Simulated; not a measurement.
**AlH3 (Fd-3m):V_H, thermodynamic levels from a 64-atom cell**

Aim: at which Fermi levels does V_H in AlH3 (Fd-3m) change its charge? The model is a cell of 64 host atoms with 1 H taken out.

Method: place-levels on PBEsol runs: charge-transition levels and formation energies with image-charge correction and potential alignment at the atomic sites.

## (1) Starting point

The cell holds 63 atoms: 16 Al and 47 H. Its edges and angles: a = 9.021 Å, b = 9.021 Å, c = 9.021 Å, α = 90.0°, β = 90.0°, γ = 90.0°. It derives from AlH3 (space group Fd-3m). Nearest the centre at fractional (0.500, 0.697, 0.500): Al6 at 1.72 Å, Al16 at 1.72 Å, H63 at 2.36 Å, H47 at 2.36 Å, H41 at 2.36 Å, H57 at 2.36 Å, H20 at 2.51 Å, H33 at 2.51 Å.

Screening for the image-charge correction: ε∞ = 3.61, ε0 = 7.73, from a response run on this crystal (DFPT, PBEsol) at that run's own cell.

The cell's shortest repeat is 9.0 Å.

## (2) What was run first

A transition level is the Fermi level at which two charge states cost the same, so each charge needs its own total energy, at its own relaxed structure.

Random displacements of about 0.05 Å break the site symmetry at the start, so that the relaxation can reach a distorted minimum if there is one. Forces are taken at one point at (¼, ¼, ¼). The cell holds 1 electron more than the neutral one, with a uniform background that keeps it neutral on the whole.

The sampling was tested on the host first: at the k-points planned (1x1x1 shifted 0.25 0.25 0.25) its energy lies 0.000 eV an atom from the dense-mesh value, under the bound of 0.02 eV set for this test; that bounds the host's error, not the defect's.

One of the inputs; charge, spin and start change from state to state.

Input file qm1.relax/input.yaml:

```yaml
crystal:
  lattice:
    - [9.02102757, 0.0, 0.0]
    - [0.0, 9.02102757, 0.0]
    - [0.0, 0.0, 9.02102757]
  atoms:
    - { symbol: Al, position: [0.125, 0.375, 0.875] }
    - { symbol: Al, position: [0.125, 0.875, 0.375] }
    - { symbol: Al, position: [0.625, 0.375, 0.375] }
[... 2 atom lines left out ...]
    - { symbol: Al, position: [0.375, 0.625, 0.375] }
[... 2 atom lines left out ...]
    - { symbol: Al, position: [0.375, 0.375, 0.625] }
[... 6 atom lines left out ...]
    - { symbol: Al, position: [0.625, 0.625, 0.625] }
[... 2 atom lines left out ...]
    - { symbol: H, position: [0.5, 0.0, 0.80329928] }
    - { symbol: H, position: [0.5, 0.5, 0.30329928] }
[... 2 atom lines left out ...]
    - { symbol: H, position: [0.5, 0.0, 0.19670072] }
    - { symbol: H, position: [0.5, 0.5, 0.69670072] }
[... 2 atom lines left out ...]
    - { symbol: H, position: [0.5, 0.30329928, 0.5] }
[... 5 atom lines left out ...]
    - { symbol: H, position: [0.30329928, 0.5, 0.5] }
    - { symbol: H, position: [0.80329928, 0.0, 0.5] }
[... 1 atom line left out ...]
    - { symbol: H, position: [0.19670072, 0.0, 0.5] }
[... 2 atom lines left out ...]
    - { symbol: H, position: [0.69670072, 0.5, 0.5] }
[... 1 atom line left out ...]
    - { symbol: H, position: [0.25, 0.75, 0.44670072] }
[... 5 atom lines left out ...]
    - { symbol: H, position: [0.75, 0.75, 0.55329928] }
[... 3 atom lines left out ...]
    - { symbol: H, position: [0.75, 0.94670072, 0.75] }
[... 1 atom line left out ...]
    - { symbol: H, position: [0.25, 0.55329928, 0.25] }
[... 1 atom line left out ...]
    - { symbol: H, position: [0.75, 0.55329928, 0.75] }
[... 1 atom line left out ...]
    - { symbol: H, position: [0.44670072, 0.75, 0.25] }
[... 5 atom lines left out ...]
    - { symbol: H, position: [0.55329928, 0.75, 0.75] }
  host:
    repeats: [1, 1, 1]
    atoms:
      - { symbol: Al, position: [0.125, 0.375, 0.875] }
      - { symbol: Al, position: [0.125, 0.875, 0.375] }
      # ... 62 more atoms of the perfect host
total_charge: -1
basis:
  ecutwfc: 420
  xc_grid: 2
hamiltonian:
  xc: pbesol
kpoints:
  mp_grid: { grid: [1, 1, 1], shift: [0.25, 0.25, 0.25] }
scf:
  occupations: { method: fixed }
  max_iter: 80
output:
  forces: true
  charged_corrections:
    epsilon: 3.61
    static_epsilon: 7.73
    defect_position: [0.5, 0.696701, 0.5]
relax:
  f_tol: 0.02
  max_steps: 80
  random_displacement: { amplitude: 0.05, seed: 2678 }
checkpoint:
  write: "../qm1.relax.run"
  compress: false
  write_wavefunctions: true
  write_every: 100000
```

On the command line:

```sh
dft run input.yaml --threads 4 --pin off --max-ram 7536MiB --backend cpu --events-out ev --progress --plain --runs-dir out
```

Defect states can disperse in a cell of this size, so the energy is taken again at a 2×2×2 shifted mesh, on the relaxed structure.

The run of this state that the levels use, under PBEsol:

Input file qm1.point/input.yaml:

```yaml
crystal:
  checkpoint: "../qm1.relax.run"
  host: checkpoint
total_charge: -1
basis:
  ecutwfc: 420
  xc_grid: 2
hamiltonian:
  xc: pbesol
kpoints:
  mp_grid: { grid: [2, 2, 2], shift: [0.5, 0.5, 0.5] }
scf:
  occupations: { method: fermi_dirac, width: 0.01 }
  max_iter: 80
output:
  forces: true
  eigenvalues: true
  charged_corrections:
    epsilon: 3.61
    static_epsilon: 7.73
    defect_position: [0.5, 0.696701, 0.5]
  eigenstates: { localisation: true }
  populations: true
  band_densities: [{ bands: [v1, v1] }, { bands: [c1, c1] }]
  write_density: true
  write_potential: true
  volumetric_format: npy
  elf: true
checkpoint:
  read: "../qm1.relax.run"
  write: "../qm1.point.run"
  compress: false
  write_wavefunctions: false
  write_every: 100000
```

Relaxations under PBEsol at one point at (¼, ¼, ¼); times on 4 threads of Arm Neoverse V1, shared host:

```csv
charge,moment (μB),occupations,outcome,steps,largest displacement against the far atoms (Å),time
−1,0,fixed,converged,8,0.29,20 s
0,1,fixed,converged,4,0.10,24 s
+1,0,fixed,converged,20,0.68,42 s
```

Single points under PBEsol at a 2×2×2 shifted mesh; times on 4 threads of Arm Neoverse V1, shared host:

```csv
charge,moment (μB),occupations,outcome,time
−1,0,fermi-dirac,converged,19 s
0,1,fermi-dirac,converged,48 s
+1,0,fermi-dirac,converged,17 s
```

Distances (Å) from the ideal centre to the nearest atoms after relaxation with PBEsol:

```csv
charge,moment (μB),1.,2.,3.,4.,5.,6.
−1,0,Al 1.45,Al 1.45,H 2.31,H 2.31,H 2.32,H 2.32
0,1,Al 1.67,Al 1.69,H 2.27,H 2.28,H 2.28,H 2.28
+1,0,H 1.90,H 1.91,Al 1.98,Al 1.98,H 2.21,H 2.21
```

## (3) place-levels, PBEsol

A charged cell interacts with its images and the background, and its potential has another zero than the host's. place-levels removes the first by a point-charge model, screened by the static dielectric constant since the ions have relaxed around the charge, and the second by comparing potentials at atoms far from the defect.

The host is a run of the defect-free crystal in the same cutoffs, grids and k-points, so that basis and sampling errors cancel in part in the differences. Its band edges come from a run of the primitive cell that searches the zone for them. Chemical potentials are energies per atom of H (H2 molecule), run with the same functional and cutoff.

Input file levels.point.yaml:

```yaml
host:
  run: host.point.run
  levels_from: { run: edges.point.run }
states: [qm1.point.run, q0_M1.point.run, qp1.point.run]
geometry_from:
  qm1.point.run: qm1.relax.run
  q0_M1.point.run: q0_M1.relax.run
  qp1.point.run: qp1.relax.run
  host.point.run: host.relax.run
chemical_potentials:
  H:
    energy: -15.609288
    dataset: "<sha256 of the dataset>"
epsilon: 3.61
static_epsilon: 7.73
vertical:
  - { from: qm1.point.run, to: qm1.point_neutral.run }
  - { from: qp1.point.run, to: qp1.point_neutral.run }
```

On the command line:

```sh
dft place-levels levels.point.yaml -- --threads 4 --pin off --max-ram 7536MiB
```

Numbers of over 12 decimals in the logs are rounded to 6 here.

Log:

```text
[... repeated set-up lines and file paths are left out, and long positions are rounded to six places ...]
(+1/0) 1.742 eV above the valence edge, 1.198 eV under the conduction edge; not on the lower envelope
(0/-1) 1.706 eV above the valence edge, 1.234 eV under the conduction edge; not on the lower envelope
(+1/-1) 1.724 eV above the valence edge, 1.216 eV under the conduction edge: charges between them are lowest nowhere
formation energy of charge +1: -0.403 eV with the Fermi level at the valence edge
formation energy of charge 0: +1.338 eV with the Fermi level at the valence edge
formation energy of charge -1: +3.044 eV with the Fermi level at the valence edge
vertical -1 to 0: no energy, since no alignment is typed
  the change from vertical[0].from (qm1.point.run) to vertical[0].to (qm1.point_neutral.run): by its potential at epsilon 3.61 it stands at 0.500 0.644 0.499, with an rms radius of about 2.5 Å (1.5 1.4 1.5 Å across the planes of the cell's vectors); [...]
vertical +1 to 0: no energy, since no alignment is typed
  the change from vertical[1].from (qp1.point.run) to vertical[1].to (qp1.point_neutral.run): by its potential at epsilon 3.61 it stands at 0.502 0.660 0.499, with an rms radius of about 3.5 Å (2.2 1.9 2.0 Å across the planes of the cell's vectors); [...]
  edges by pbesol of host.levels_from (edges.point.run), its mesh sampled to repeats of 38.27 Å (the valence edge +0.476 eV and the conduction edge -0.443 eV from those of the host's own run), gap 2.940 eV; the host is sampled to repeats of 25.52 Å
  the defect's cells are sampled to repeats of 25.52 Å, like sampling
  charge +1: -9128.0730 eV with its correction of +0.164 eV, at epsilon 7.73, aligned at sites: -0.1287 eV, mean over 8 atomic sites at or beyond 4.51 Å from the defect at [0.5000, 0.6967, 0.5000], with +0.000000 for the charge's moments and without [...]
  charge 0: +0.000 eV for its dipole among its images, +0.000 omitted
  charge -1: -9124.8938 eV with its correction of +0.219 eV, at epsilon 7.73, aligned at sites: +0.0738 eV, mean over 8 atomic sites at or beyond 4.51 Å from the defect at [0.5000, 0.6967, 0.5000], with +0.000000 for the charge's moments and without [...]
  of states[2] (qp1.point.run): it parts from the run at its places by a charge that spreads by about 2.2 Å along one vector (1.6 Å or more is wide), by its potential at epsilon 3.61, taken for that of held ions (one typed too small widens it), where the cell [...]
  of states[1] (q0_M1.point.run): its displacements don't fall off away from the defect: farther atoms stand 0.017 Å off the host's places. [...]
  of vertical[1].from (qp1.point.run): it parts from the run at its places by a charge that spreads by about 2.2 Å along one vector (1.6 Å or more is wide), by its potential at epsilon 3.61, taken for that of held ions (one typed too small widens it), where [...]
```

Elapsed: 0.36 s, on 4 threads of Arm Neoverse V1, shared host.

Levels between the charges placed, in eV above the valence top:

```csv
,gap (eV),(+1/0),(0/−1)
PBEsol,2.94,1.74,1.71
```

Corrections by state:

```csv
charge,moment (μB),image terms and alignment (eV),band filling (eV),ε used,"over the lowest of its charge, as the program ranks them, band filling apart (eV)"
+1,0.0,0.164,-,7.73,0.000
0,1.0,0.000,-,-,0.000
−1,0.0,0.219,-,7.73,0.000
```

The charged structures listed were also run neutral, and place-levels reads from each pair, by the potential or the spins, how wide the charge is by which they differ; that can be the carrier of either run.

```csv
charge,rms radius (Å),spread where it is widest against the cell (Å),wide from (Å),reading
+1,3.5,2.20,1.56,wide
−1,2.5,1.48,1.56,narrow
```

The neutral runs of these pairs need not share the spin of the lowest neutral state, and very wide values only mean spread over the cell.

From the program's caveats on the states, each cut to its opening words:

- charge +1: it parts from the run at its places by a charge that spreads by about 2.2 Å along one vector (1.6 Å or more is wide), by its potential at epsilon 3.61, taken [...]
- charge +1: its alignment with the host at atomic sites is doubtful: the mean over the far sites moves by -0.0892 eV from their farther parts to their nearer, more than [...]
- charge 0 (1 μB): its displacements don't fall off away from the defect: farther atoms stand 0.017 Å off the host's places

Chemical potentials of the elements' reference phases, run alike. Formation energy by charge state (elemental references; gap 2.94 eV):

```csv
charge,at valence top (eV),at conduction bottom (eV),correction included (eV)
+1,-0.40,2.54,0.16
0,1.34,1.34,0.00
−1,3.04,0.10,0.22
```

Fermi level (eV), lowest formation energy (eV) and a bar from the least value:
```
     0.00      -0.40 
     0.27      -0.14 #####
     0.53       0.13 ##########
     0.80       0.40 ###############
     1.07       0.66 ####################
     1.34       0.93 #########################
     1.60       1.20 ##############################
     1.87       1.17 #############################
     2.14       0.91 ########################
     2.41       0.64 ###################
     2.67       0.37 ##############
     2.94       0.10 #########
```

## (4) The same at the relaxations' own k-points

The relaxations' own energies give the levels at their sampling, for comparison.

Input file levels.relax_mesh.yaml:

```yaml
host:
  run: host.relax.run
  levels_from: { run: edges.relax.run }
states: [qm1.relax.run, q0_M1.relax.run, qp1.relax.run]
chemical_potentials:
  H:
    energy: -15.609288
    dataset: "<sha256 of the dataset>"
```

On the command line:

```sh
dft place-levels levels.relax_mesh.yaml -- --threads 4 --pin off --max-ram 7536MiB
```

Log:

```text
[...]
formation energy of charge +1: -0.404 eV with the Fermi level at the valence edge
formation energy of charge 0: +1.311 eV with the Fermi level at the valence edge
formation energy of charge -1: +2.999 eV with the Fermi level at the valence edge
  edges by pbesol of host.levels_from (edges.relax.run), its mesh sampled to repeats of 38.27 Å (the valence edge +0.477 eV and the conduction edge -0.446 eV from those of the host's own run), gap 2.940 eV; the host is sampled to repeats of 12.76 Å
[... the lines on each state left out ...]
```

It took 0.14 s on 4 threads.

Levels between neighbouring charges, in eV above the valence top:

```csv
,gap (eV),(+1/0),(0/−1)
"one point at (¼, ¼, ¼)",2.94,1.72,1.69
a 2×2×2 shifted mesh,2.94,1.74,1.71
```

Going from one point at (¼, ¼, ¼) to a 2×2×2 shifted mesh moves the levels that carry no band-filling term by up to 0.03 eV and formation energies against the elements by up to 0.05 eV.

## (5) What a wrong or other choice does

In this try the input is made faulty on purpose, to show what that does.

A choice is tested by changing it alone.

levels.try0.yaml is levels.point.yaml with these lines changed:

```diff
+defect_position:
+  qm1.point.run: [0.75, 0.9467, 0.75]
+  qp1.point.run: [0.75, 0.9467, 0.75]
```

On the command line:

```sh
dft place-levels levels.try0.yaml -- --threads 4 --pin off --max-ram 7536MiB
```

Log:

```text
[...]
formation energy of charge +1: -0.489 eV with the Fermi level at the valence edge
formation energy of charge 0: +1.338 eV with the Fermi level at the valence edge
formation energy of charge -1: +2.909 eV with the Fermi level at the valence edge
vertical -1 to 0: no energy, since no alignment is typed
vertical +1 to 0: no energy, since no alignment is typed
[...]
[... the lines on each state left out ...]
```

Wall time 0.37 s (4 threads of Arm Neoverse V1, shared host).

The change: the charge placed away from the defect.

Levels in eV above the valence top; the changed ones are not the defect's:

```csv
,gap (eV),(+1/0),(0/−1)
changed,2.94,1.83,1.57
as set up,2.94,1.74,1.71
```

The largest shift is 0.13 eV.

## (6) Summary of results

```yaml
gap_of_the_host: 2.94 eV (PBEsol)
level_plus_1_over_0: 1.74 eV above the valence top, not a change between lowest states
level_0_minus_1: 1.71 eV above the valence top, not a change between lowest states
level_plus_1_minus_1: 1.72 eV above the valence top
lowest_of_the_charges_placed_just_above_the_valence_top_0p02_ev: +1
lowest_of_the_charges_placed_just_below_the_conduction_bottom_0p02_ev: −1
lowest_formation_energy_at_mid_gap_of_the_charges_run_elemental_references: 1.07 eV
```

**Reading.** Of the charges placed (−1, 0 and +1), the lowest changes at 1.72 eV (+1/−1) above the valence top, in a gap of 2.94 eV. (+1/−1) passes over charge 0, which lies 0.02 eV above the two there; a lower structure or spin state of it, if missed, would change that. Charges above +1 and below −1 were not placed, so these runs say nothing of levels that involve them. States placed: +1 at 0 μB; 0 at 1 μB; −1 at 0 μB. Other spin states or structures, where not listed, weren't placed. Going from one point at (¼, ¼, ¼) to a 2×2×2 shifted mesh moves the levels that carry no band-filling term by up to 0.03 eV and formation energies against the elements by up to 0.05 eV. The program doubts the alignment of potentials for at least one state, a sign that the cell is small. Limits: PBEsol makes the gap too small and tends to spread out bound carriers.

[Logs are printed without paths, hosts, clocks, repeated set-up lines and the standing remarks that a program may print on its own settings, such as how far it seeks lower states.]

[Hosts, paths, dates, database ids (printed as entryN), source tags and the programs' standing remarks are cut or masked in the printed files.]

[Where a table of states has a column of steps, it counts the stored structures, which are thinned; the runs took as many ionic steps or more.]

[A defect's name tells the site on which it was built; relaxed atoms can leave that site.]

[For some hosts the program warned that the k-mesh of the response run may be too coarse for force constants and the static dielectric constant; such warnings are not shown here.]
